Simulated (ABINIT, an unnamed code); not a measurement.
# How the form of the self-energy moves the gap of Sr2GaSbO6 (I4/m), part 2 of 2

How much does the gap of Sr2GaSbO6 (I4/m) depend on the approximation to the self-energy?

ABINIT 10.8.3; LDA and many-body steps on it, plane waves. Known limits of the many-body steps: not at the basis limit; no spin-orbit coupling; coarse k mesh.

So far. Step 4 (G0W0, Godby-Needs plasmon pole): The gap on the mesh goes from 1.19 eV to 2.83 eV, a correction of +1.65 eV. Step 5 (G0W0, von der Linden-Horsch plasmon pole): Against G0W0 in ABINIT (2×2×2 mesh, 134 bands, screening to 114.3 eV, Godby-Needs plasmon pole), the gap moves by +0.049 eV.

## (6) G0W0, Hybertsen-Louie plasmon pole

Level of this step: G0W0 on LDA, plane waves, norm-conserving pseudopotentials (ABINIT).

run.abi reads:

```
acell 3*1.0 Angstrom
rprim 
  -2.797294000000 2.797294000000 4.052986000000
  2.797294000000 -2.797294000000 4.052986000000
  2.797294000000 2.797294000000 -4.052986000000
ntypat 4
znucl 38 31 51 8
natom 10
typat 1 1 2 3 4 4 4 4 4 4
xred 
  0.750000000000 0.250000000000 0.500000000000
  0.250000000000 0.750000000000 0.500000000000
  0.000000000000 0.000000000000 0.000000000000
  0.500000000000 0.500000000000 0.000000000000
  0.791948000000 0.708613000000 0.500561000000
  0.291387000000 0.791948000000 0.083333333333
  0.708613000000 0.208052000000 0.916666666667
  0.208052000000 0.291387000000 0.499439000000
  0.747908000000 0.747908000000 0.000000000000
  0.252092000000 0.252092000000 0.000000000000
pp_dirpath "pseudos"
pseudos "Sr.upf, Ga.upf, Sb.upf, O.upf"
ecut 45
ngkpt 2 2 2
nshiftk 1
shiftk 0 0 0
kptopt 1
chksymbreak 0
istwfk *1
occopt 1
irdwfk 1
optdriver 4
nband 134
gwcalctyp 0
ecutsigx 45
symsigma 1
nkptgw 1
kptgw 
  0.0000000000 0.0000000000 0.0000000000
bdgw 
  49 52
ecuteps 4.2
irdscr 1
ppmodel 2
indata_prefix "in"
outdata_prefix "out"
tmpdata_prefix "tmp"
```

The run is started by

```sh
OMP_NUM_THREADS=1 mpirun -n 16 abinit run.abi > log
```

Numbers of over 12 decimals in the logs are rounded to 6 here.

Log:

```text
.Version 10.8.3 of ABINIT. v10.8.2 released Aug 2026.

 Symmetries : space group I4/m (# 87); Bravais tI (body-center tetrag.)
[... echo of the input left out ...]
== DATASET  1 ==================================================================
-   mpi_nproc: 16, omp_nthreads: 1 (-1 if OMP is not activated)

--- !DatasetInfo
iteration_state: {dtset: 1, }
dimensions: {natom: 10, nkpt: 4, mband: 134, nsppol: 1, nspinor: 1, nspden: 1, mpw: 12386, }
cutoff_energies: {ecut:  45.0, pawecutdg:  -1.0, }
[...]
50   6.228 -19.734 -24.837   4.474   0.870  -0.149 -20.282  -0.547   5.681
       51   7.415 -18.274 -14.808  -1.992   0.886  -0.129 -16.968   1.305   8.720
       52  11.651 -10.837  -5.300  -3.942   0.900  -0.111  -9.402   1.435  13.086

== END DATASET(S) ==============================================================
================================================================================

 -outvars: echo values of variables after computation  --------
           etotal      0.0000000000E+00
            nband         134
             nkpt           4
          spgroup          87
 [... the other variables as echoed above ...]

 Calculation completed.
```

This step gave:

```
G0W0 gap on the points computed              : 3.039 eV
starting gap on the mesh                     : 1.186 eV
k of the valence top                         : 0, 0, 0
k of the conduction bottom                   : 0, 0, 0
least direct G0W0 gap on the computed points : 3.039 eV
```

Against G0W0 in ABINIT (2×2×2 mesh, 134 bands, screening to 114.3 eV, Godby-Needs plasmon pole), the gap moves by +0.207 eV.

## (7) One-shot Hartree-Fock

This step: one-shot Hartree-Fock on LDA, plane waves, norm-conserving pseudopotentials.

run.abi: that of step 6 with these lines changed.

```diff
@@ -32,4 +32,4 @@
 optdriver 4
-nband 134
-gwcalctyp 0
+nband 54
+gwcalctyp 5
 ecutsigx 45
@@ -41,5 +41,4 @@
   49 52
-ecuteps 4.2
-irdscr 1
-ppmodel 2
+ixc_sigma 40
+fftgw 31
 indata_prefix "in"
```

Log:

```text
.Version 10.8.3 of ABINIT. v10.8.2 released Aug 2026.

 Symmetries : space group I4/m (# 87); Bravais tI (body-center tetrag.)
[... echo of the input left out ...]
== DATASET  1 ==================================================================
-   mpi_nproc: 16, omp_nthreads: 1 (-1 if OMP is not activated)

--- !DatasetInfo
iteration_state: {dtset: 1, }
dimensions: {natom: 10, nkpt: 4, mband: 54, nsppol: 1, nspinor: 1, nspden: 1, mpw: 12386, }
cutoff_energies: {ecut:  45.0, pawecutdg:  -1.0, }
[...]
50   6.228 -19.734 -24.837   0.000   1.000   0.000 -24.837  -5.102   1.126
       51   7.415 -18.274 -14.808   0.000   1.000   0.000 -14.808   3.466  10.881
       52  11.651 -10.837  -5.300   0.000   1.000   0.000  -5.300   5.537  17.188

== END DATASET(S) ==============================================================
================================================================================

 -outvars: echo values of variables after computation  --------
           etotal      0.0000000000E+00
            nband          54
             nkpt           4
          spgroup          87
 [... the other variables as echoed above ...]

 Calculation completed.
```

This step gave:

* quasiparticle gap on the points computed: 9.755 eV
* starting gap on the mesh: 1.186 eV
* k of the valence top: 0, 0, 0
* k of the conduction bottom: 0, 0, 0
* least direct quasiparticle gap on the computed points: 9.755 eV

Against G0W0 in ABINIT (2×2×2 mesh, 134 bands, screening to 114.3 eV, Godby-Needs plasmon pole), the gap moves by +6.923 eV.

## (8) Side by side

```
                                     run   mesh  bands  screening cutoff (eV)  DFT gap (eV)  gap on the mesh (eV)  direct (eV)  ε∞ used
          G0W0, Godby-Needs plasmon pole  2×2×2    134                  114.3         1.186                 2.832        2.832     6.13
G0W0, von der Linden-Horsch plasmon pole  2×2×2    134                  114.3         1.186                 2.881        2.881     6.13
      G0W0, Hybertsen-Louie plasmon pole  2×2×2    134                  114.3         1.186                 3.039        3.039     6.13
                   one-shot Hartree-Fock  2×2×2      -                      -         1.186                 9.755        9.755        -
```

## (9) Results

- G0W0, Godby-Needs plasmon pole: 2.832 eV
- G0W0, von der Linden-Horsch plasmon pole: 2.881 eV
- G0W0, Hybertsen-Louie plasmon pole: 3.039 eV
- one-shot Hartree-Fock: 9.755 eV
- known limits: not at the basis limit; no spin-orbit coupling; coarse k mesh

In words: G0W0, von der Linden-Horsch plasmon pole: +0.049 eV against G0W0, Godby-Needs plasmon pole. G0W0, Hybertsen-Louie plasmon pole: +0.207 eV against G0W0, Godby-Needs plasmon pole. One-shot Hartree-Fock: +6.923 eV against G0W0, Godby-Needs plasmon pole. Bare exchange alone opens the gap to 9.76 eV; against G0W0, correlation takes back 6.92 eV. Bands and cutoff are finite, so the gap is not at the basis limit. The miss can reach some tenths of an eV and take either sign; the mesh is an error of its own. In the G0W0 runs levels were corrected at 1 k point alone, so a gap called «on the mesh» is the least over those, and an edge elsewhere would be missed. The 2×2×2 mesh is coarse for this cell, which bears on the long-range parts of exchange and screening. The many-body steps are scalar-relativistic: spin-orbit coupling is not in them.

[Paths, hosts, dates, memory and timing lines, banners, echoed tables and standing remarks are left out of the program output.]

[Logs are printed without paths, hosts, clocks, repeated set-up lines and the standing remarks that a program may print on its own settings, such as how far it seeks lower states.]

[Runs of the session that timed out or met a known fault of the program may be left out.]

[Hosts, paths, dates, database ids (printed as entryN), source tags and the programs' standing remarks are cut or masked in the printed files.]

[G0W0 gaps are taken among the corrected bands and points alone; a level outside them can change the order at an edge.]

[Where the unnamed code stands beside ABINIT at settings called matched, ABINIT's density can come from a denser mesh and the files from another edition; pairs whose starting gaps differed by over 0.03 eV were left out, so agreement reads better than it is.]
